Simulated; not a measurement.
# NiSe2 (model structure): what the settings do to the optical spectrum, part 2 of 2

Aim: to see which settings the spectrum of NiSe2 (model structure) depends on, and what each costs. The cell was made here by substitution or stacking, whether or not such a phase is known.

DFT, PBE, plane-wave PAW, default files, scalar-relativistic, independent-particle optical response without local fields.

So far. Step 4 (Open boundary along the normal): The strongest peak goes from 8.55 to 8.57 eV, at 3.0 times the base run's time. Step 5 (Line width, 0.03 eV): The strongest peak stays at 8.55 eV, at 1.4 times the base run's time.

### 7. Biaxial strain, x +6.0 %, y +6.0 % (continued)

The absorbance of the free sheet has structure finer than the step of the table below, so its rows give means over 0.5 eV, whole bins alone (the curve runs from 0.3 to 20 eV). Peaks (eV: height): base run 0.80: 10.0, 2.20: 12.0, 5.25: 11.9, 7.15: 11.5, 8.55: 15.5, 10.25: 10.4, 11.10: 11.4; biaxial strain, x +6.0 %, y +6.0 % 0.50: 8.63, 1.90: 12.0, 3.15: 11.5, 4.80: 10.4, 6.80: 13.0, 7.35: 12.8, 9.30: 12.6.

The runs together. Absorbance of the free sheet against photon energy; means over each step:

| photon energy (eV) | base run (%) | biaxial strain, x +6.0 %, y +6.0 % (%) |
| --- | --- | --- |
| 1.0 | 5.58 | 4.02 |
| 1.5 | 4.55 | 6.52 |
| 2.0 | 9.14 | 9.46 |
| 2.5 | 7.94 | 1.86 |
| 3.0 | 3.43 | 7.09 |
| 3.5 | 6.73 | 5.35 |
| 4.0 | 7.08 | 3.00 |
| 4.5 | 3.22 | 4.02 |
| 5.0 | 5.28 | 6.64 |
| 5.5 | 9.21 | 3.17 |
| 6.0 | 8.13 | 5.13 |
| 6.5 | 5.33 | 9.02 |
| 7.0 | 8.70 | 11.8 |
| 7.5 | 8.77 | 11.3 |
| 8.0 | 9.40 | 10.7 |
| 8.5 | 13.8 | 8.28 |
| 9.0 | 12.6 | 8.84 |
| 9.5 | 11.1 | 12.0 |
| 10.0 | 8.92 | 9.34 |
| 10.5 | 9.16 | 8.72 |
| 11.0 | 9.51 | 6.97 |
| 11.5 | 8.63 | 5.60 |
| 12.0 | 7.01 | 6.29 |
| 12.5 | 6.29 | 7.28 |
| 13.0 | 7.54 | 7.08 |
| 13.5 | 7.19 | 6.22 |
| 14.0 | 6.24 | 4.53 |
| 14.5 | 4.93 | 4.72 |
| 15.0 | 4.36 | 3.46 |
| 15.5 | 4.83 | 3.56 |
| 16.0 | 3.68 | 3.07 |
| 16.5 | 3.45 | 2.38 |
| 17.0 | 3.12 | 2.41 |
| 17.5 | 2.59 | 2.34 |
| 18.0 | 2.40 | 2.14 |
| 18.5 | 2.38 | 2.16 |
| 19.0 | 2.32 | 1.91 |
| 19.5 | 2.10 | 1.89 |

The strongest peak, at 8.55 eV before, now lies at 6.79 eV, at about the same cost.

### 8. Coarser mesh, 18×18×1

The spectrum is a sum over the zone, so the mesh is the first thing to converge.

input.yaml

```yaml
crystal:
  lattice:
    - [3.5188097877, 5.3e-09, 0.0]
    - [5.278214677, 3.0473786753, 0.0]
    - [0.0, 0.0, 17.6]
  atoms:
    - { symbol: Se, position: [0.0, 0.3333333333, 0.5739444732] }
    - { symbol: Se, position: [0.0, 0.3333333333, 0.4260555268] }
    - { symbol: Ni, position: [0.0, 0.0, 0.5] }
kpoints:
  mp_grid: { grid: [20, 20, 1] }
scf:
  occupations: { method: fermi_dirac, width: 0.05 }
hamiltonian:
  xc: pbe
  pseudopotentials: { kind: paw }
output:
  optics:
    e_range: [0, 20]
    de: 0.05
    sigma: 0.1
    drude_damping: 0.03
    nscf_kmesh: { grid: [18, 18, 1] }
    bands: { spectra_wanted_up_to: 20 }
```

Launch:

```console
$ dft run input.yaml --threads 4 --pin off --max-ram 8192MiB --backend cpu --events-out ev --progress --plain --runs-dir out
```

Numbers of over 12 decimals in the logs are rounded to 6 here.

The program printed:

```text
[...]
Crystal: 3 atoms, lattice volume = 188.727 Å³
Basis set: ecut = 420 eV, 3665 PW (Γ)
Bands: 30, of which v1, the nominal top of the filled ones, is band 25 counted from 1 (24 counted from 0)
[...]
k-points: 44 of 400 (time reversal used)
[...]
SCF 1 converged in 11 iterations: F = -16778.128564 eV  dr2 = 8.35e-12
[...]
SCF converged after 11 iterations
Free energy (F): -16778.128564 eV
[...]
Fermi energy:    0.412172 eV
[...]
(head of the table of spectra)
# intraband_term = drude
# n_periodic_directions = 2
[...]
# eps1_interband_at_0_completed(xx yy zz) = 12.675506 12.675506 4.377572
# k_sum = mesh_cells
# eps2_relative_error = 0.0019
# drude_weight_relative_error = 0.0052
# eps1_interband_at_0_relative_error = 0.0037
# f_sum_interband_n_eff(xx yy zz) = 17.224837 17.224837 18.093954
# f_sum_interband_n_eff_momentum_only(xx yy zz) = 14.882017 14.882017 15.586732
# fermi_ev = 0.411648
# fermi_mp_grid = 18 18 1
# fermi_mp_shift = 0 0 0
# occupation_method = fermi_dirac
# smearing_width_ev = 5e-2
# drude_damping_ev = 3e-2
[...]
# drude_plasma_energy_ev(xx yy zz) = 2.310330 2.310330 0.000000
# f_sum_intraband_n_eff(xx yy zz) = 0.730581 0.730581 0.000000
# f_sum_n_eff(xx yy zz) = 17.955418 17.955418 18.093954 of n_electrons = 50.000000
```

Elapsed: 26 s, on 4 threads of AMD EPYC 9R45, shared host; peak memory 1.5 GiB; 99 s of CPU time.

Numbers from this step:

| Quantity | Value |
| --- | --- |
| strongest absorbance peak | 8.551 eV |
| peak absorbance | 15.51 % |
| bands summed | 97 |
| spectra valid up to | 28.35 eV |
| program's estimate of the k-sum error in Im epsilon | 0.19 % |
| electrons in the f-sum | 17.96 |

The absorbance of the free sheet has structure finer than the step of the table below, so its rows give means over 0.5 eV, whole bins alone (the curve runs from 0.3 to 20 eV). Peaks (eV: height): base run 0.80: 10.0, 2.20: 12.0, 5.25: 11.9, 7.15: 11.5, 8.55: 15.5, 10.25: 10.4, 11.10: 11.4; coarser mesh, 18×18×1 0.80: 10.0, 2.20: 12.0, 5.25: 11.9, 7.15: 11.5, 8.55: 15.5, 10.25: 10.4, 11.10: 11.4.

The runs together. The absorbance of the free sheet by photon energy; means over each step:

| photon energy (eV) | base run (%) | coarser mesh, 18×18×1 (%) |
| --- | --- | --- |
| 1.0 | 5.58 | 5.58 |
| 1.5 | 4.55 | 4.55 |
| 2.0 | 9.14 | 9.14 |
| 2.5 | 7.94 | 7.94 |
| 3.0 | 3.43 | 3.43 |
| 3.5 | 6.73 | 6.72 |
| 4.0 | 7.08 | 7.07 |
| 4.5 | 3.22 | 3.22 |
| 5.0 | 5.28 | 5.28 |
| 5.5 | 9.21 | 9.21 |
| 6.0 | 8.13 | 8.13 |
| 6.5 | 5.33 | 5.33 |
| 7.0 | 8.70 | 8.70 |
| 7.5 | 8.77 | 8.77 |
| 8.0 | 9.40 | 9.40 |
| 8.5 | 13.8 | 13.8 |
| 9.0 | 12.6 | 12.6 |
| 9.5 | 11.1 | 11.1 |
| 10.0 | 8.92 | 8.92 |
| 10.5 | 9.16 | 9.16 |
| 11.0 | 9.51 | 9.51 |
| 11.5 | 8.63 | 8.62 |
| 12.0 | 7.01 | 7.01 |
| 12.5 | 6.29 | 6.28 |
| 13.0 | 7.54 | 7.54 |
| 13.5 | 7.19 | 7.19 |
| 14.0 | 6.24 | 6.24 |
| 14.5 | 4.93 | 4.93 |
| 15.0 | 4.36 | 4.36 |
| 15.5 | 4.83 | 4.83 |
| 16.0 | 3.68 | 3.68 |
| 16.5 | 3.45 | 3.44 |
| 17.0 | 3.12 | 3.12 |
| 17.5 | 2.59 | 2.59 |
| 18.0 | 2.40 | 2.40 |
| 18.5 | 2.38 | 2.38 |
| 19.0 | 2.32 | 2.32 |
| 19.5 | 2.10 | 2.10 |

The strongest peak stays at 8.55 eV, in 52 % of the base run's time.

### 9. Cost and result

Missteps, static runs and runs along another axis are left out of this table.

Times are for 4 threads of AMD EPYC 9R45, shared host. The series side by side:

| no. | run | strongest absorbance peak (eV) | time | memory (GiB) |
| --- | --- | --- | --- | --- |
| 1 | spectrum | 8.551 | 49 s | 2.7 |
| 2 | open boundary along the normal | 8.573 | 2.4 min | 4.1 |
| 3 | line width, 0.03 eV | 8.551 | 67 s | 2.9 |
| 4 | biaxial strain, x +6.0 %, y +6.0 % | 6.785 | 57 s | 2.6 |
| 5 | coarser mesh, 18×18×1 | 8.551 | 26 s | 1.5 |

### 10. Summary of results

| Property | Result |
| --- | --- |
| strongest absorbance peak | 8.55 eV |
| peak absorbance | 15.5 % |

In the base run the highest peak of the absorbance, the carriers’ rise at the lowest energies apart, is 15.5 % of normally incident light, at 8.55 eV (E ∥ x, up to 20 eV). The carriers' damping of 0.03 eV is typed, not computed; it shapes the response at the lowest energies. The run has no spin polarisation. A start with parallel moments lost them; other magnetic orders weren't tried. In the base run the cell is 17.6 Å high, and the in-plane polarisability is (ε − 1) times that height over 4π; a run in another cell uses its own height. The Fermi-Dirac width of 0.05 eV acts as an electron temperature of 580 K in the carriers' term.

[Logs are printed without paths, hosts, clocks, repeated set-up lines and the standing remarks that a program may print on its own settings, such as how far it seeks lower states.]

[Hosts, paths, dates, database ids (printed as entryN), source tags and the programs' standing remarks are cut or masked in the printed files.]
